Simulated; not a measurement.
# Ca2CoSi2O7: exchange against the Hubbard U, a fit and a prediction

How does one exchange coupling of Ca2CoSi2O7 follow the Hubbard U? One row of the series is withheld as a test of the fit.

Program: an electronic-structure code. Level of theory: PBEsol with U = 3.5 eV on Co d; plane-wave spin-polarised DFT, collinear, default PAW files, exchange couplings from one run's states. Results are calculated unless marked as measured.

In doubt: couplings from runs with rigid moments are approximate, which bears on exchange couplings and what follows from them; warnings of the run leave room for a lower electronic state (in some of the runs), so energies may not be the lowest and differences between runs may mislead.

## 1. The starting structure

Symmetry: P-42_1m, No. 113, tetragonal system. The conventional cell has a = 7.844 Å, b = 7.844 Å, c = 5.027 Å, α = 90.00°, β = 90.00°, γ = 90.00°. Ca has 8 O at 2.43 to 2.71 Å nearest. Nearest to Co lie 4 O at 1.94 Å. Si has 4 O at 1.59 to 1.65 Å nearest. O has 2 Si at 1.65 Å and 2 Ca at 2.50 Å nearest. Nearest to O lie 1 Si at 1.59 Å and 3 Ca at 2.47 to 2.71 Å. O has 1 Si at 1.61 Å and 1 Co at 1.94 Å and 2 Ca at 2.43 to 2.68 Å nearest. Farther neighbours and most contacts between anions are not listed.

## 2. The reference run

Input file input.yaml:

```yaml
crystal:
  lattice:
    - [7.8444, 0.0, 0.0]
    - [0.0, 7.8444, 0.0]
    - [0.0, 0.0, 5.0265]
  atoms:
    - { symbol: Ca, position: [0.331, 0.169, 0.506] }
    - { symbol: Ca, position: [0.169, 0.669, 0.494] }
    - { symbol: Ca, position: [0.669, 0.831, 0.506] }
    - { symbol: Ca, position: [0.831, 0.331, 0.494] }
    - { symbol: Co, position: [0.0, 0.0, 0.0], spin: 2.4 }
    - { symbol: Co, position: [0.5, 0.5, 0.0], spin: -2.4 }
    - { symbol: Si, position: [0.1391, 0.3609, 0.9383] }
    - { symbol: Si, position: [0.3609, 0.8609, 0.0617] }
    - { symbol: Si, position: [0.8609, 0.6391, 0.9383] }
    - { symbol: Si, position: [0.6391, 0.1391, 0.0617] }
    - { symbol: O, position: [0.0, 0.5, 0.823] }
    - { symbol: O, position: [0.5, 0.0, 0.177] }
    - { symbol: O, position: [0.1399, 0.3601, 0.2554] }
    - { symbol: O, position: [0.3601, 0.8601, 0.7446] }
    - { symbol: O, position: [0.8601, 0.6399, 0.2554] }
    - { symbol: O, position: [0.6399, 0.1399, 0.7446] }
    - { symbol: O, position: [0.0795, 0.1896, 0.7864] }
    - { symbol: O, position: [0.1896, 0.9205, 0.2136] }
    - { symbol: O, position: [0.9205, 0.8104, 0.7864] }
    - { symbol: O, position: [0.8104, 0.0795, 0.2136] }
    - { symbol: O, position: [0.5795, 0.3104, 0.2136] }
    - { symbol: O, position: [0.6896, 0.5795, 0.7864] }
    - { symbol: O, position: [0.4205, 0.6896, 0.2136] }
    - { symbol: O, position: [0.3104, 0.4205, 0.7864] }
magnetization:
  spin_polarized: true
kpoints:
  mp_grid: { grid: [4, 4, 6] }
  band_path:
    path:
      - [0.0, 0.0, 0.0]
      - [0.5, 0.0, 0.0]
      - [0.5, 0.5, 0.0]
      - [0.0, 0.0, 0.0]
      - [0.0, 0.0, 0.5]
      - [0.5, 0.5, 0.5]
      - [0.0, 0.5, 0.0]
    npoints: 11
hamiltonian:
  xc: pbesol
  hubbard:
    sites: [{ species: Co, l: d, u_eff: 3.5, starting_ns: occupation_matrices }]
scf:
  occupations: { method: fermi_dirac, width: 0.02 }
  lower_state_search: "off"
output:
  write_bands: true
  eigenstates:
    nscf_kmesh: { grid: [4, 4, 6] }
    top_band: c130
    exchange_couplings: { magnetic: [{ species: Co }], moments: rigid }
checkpoint:
  read: ground.run
```

Launch:

```console
> dft run input.yaml --threads 32 --pin off --max-ram 92160MiB --backend cuda --events-out ev --progress --plain --runs-dir out --max-vram 78GiB
```

Numbers of over 12 decimals in the logs are rounded to 6 here.

What it wrote:

```text
[...]
k-point 1 ↑: bands = [... 83 lower, 5.6838, 5.7962, 6.1846, 6.4563, 10.0739, 10.2595, 10.2595, 10.3094, ... 23 higher]
  k-point 2 ↑: bands = [... 83 lower, 5.6815, 5.8511, 6.1838, 6.4325, 10.2591, 10.2591, 10.3148, 10.7810, ... 23 higher]
  k-point 23 ↓: bands = [... 83 lower, 5.6102, 5.8204, 6.2119, 6.5561, 10.2396, 10.2396, 10.3233, 11.8267, ... 23 higher]
Occupation matrices written to <dir>
[key lines of the parts left out:]
SCF converged after 13 iterations
Magnetization: 0.0000 μB (87.0000 up, 87.0000 down)
Free energy (F): -27724.547682 eV
Fermi energy:    8.200889 eV
```

Elapsed: 9.6 s, on 1 × NVIDIA GB200 with 32 threads of Arm Neoverse V2, shared host; peak memory 2.3 GiB.

The state is antiferromagnetic, the couplings are taken by the formula for rigid moments, and E = −Σ J_ij e_i·e_j over ordered pairs of unit vectors. The series follows the Co–Co pairs at 5.55 Å that are the strongest in this run. The other runs read the same saved state with another U_eff and converge it again.

## 3. The series

| U (eV) | J (meV) | mean-field temperature (K) | largest moment (μB) | cheapest rotation on the mesh | gap |
| --- | --- | --- | --- | --- | --- |
| 0 | -1.624 | 50.5 | 2.32 | not negative | open |
| 2.1 | ? | ? | ? | ? | ? |
| 3.5 | -0.7149 | 22.0 | 2.43 | not negative | open |
| 4.9 | -0.5157 | 15.9 | 2.46 | not negative | open |

The cheapest rotation is the lowest energy of a small turn of the moments; a negative one marks a state that is not the lowest by its couplings. Wanted: J at U = 2.1 eV.

## 4. The fit

As a first guess: antiferromagnetic exchange by virtual hops, direct or through an anion, goes as t²/(U + Δ) in its simplest form, with a hopping t and an offset Δ that U does not change. Then 1/|J| is a straight line in U: 1/|J| = a + b U.

| x = U | y = 1/\|J\| | x − x̄ | y − ȳ | fit |
| --- | --- | --- | --- | --- |
| 0 | 0.6158 | -2.80 | -0.702 | 0.5866 |
| 3.5 | 1.399 | 0.700 | 0.0809 | 1.501 |
| 4.9 | 1.939 | 2.1 | 0.621 | 1.866 |

With x̄ = 2.800 and ȳ = 1.318, least squares gives b = Σ(x − x̄)(y − ȳ)/Σ(x − x̄)² = 0.2612 and a = ȳ − b x̄ = 0.5866. At x = 2.1 the line gives y = 1.135, so J = -0.881 meV.

## 5. Results

```yaml
j_predicted_by_the_fit: -0.881 meV
j_of_the_withheld_run: -0.993 meV
mean_field_temperature_of_the_withheld_run: 30.7 K
largest_moment_of_the_withheld_run: 2.39 μB
its_cheapest_rotation_and_gap: not negative, open
```

The fit predicts -0.881 meV, and the withheld run gave -0.993 meV: a miss of 11 %. The line holds the rows used within 7 % of J. No offset Δ is read from this fit.

Caveats: Couplings at rigid moments can miss size and sign. Temperatures are mean-field values for classical spins, which lie above the model's own transition. Against total energies, these couplings put the other orders at 5.8 meV («ferro ++», self-consistent 4.9) a magnetic atom above «antiferro +−» (free energies at a smearing of 0.02 eV; pairs out to 11.1 Å, the last 1 Å of which moves the sums by up to 1.0e-4 meV; q in fractions of the reciprocal vectors of the smallest cell). The cell is a database entry; whether it is the phase that this substance takes at low temperature was not checked, so the results belong to this structure alone. The program's own search for lower states was off in the run that this rests on.

[Logs and program files are shortened in this print: banners, set-up blocks, solver, clock and traceback lines can be left out without a mark of their own.]

[Logs are printed without paths, hosts, clocks, repeated set-up lines and the standing remarks that a program may print on its own settings, such as how far it seeks lower states.]

[Hosts, paths, dates, database ids (printed as entryN), source tags and the programs' standing remarks are cut or masked in the printed files.]

[Where a cell is said to come from a database of computed structures, the database is the Materials Project.]
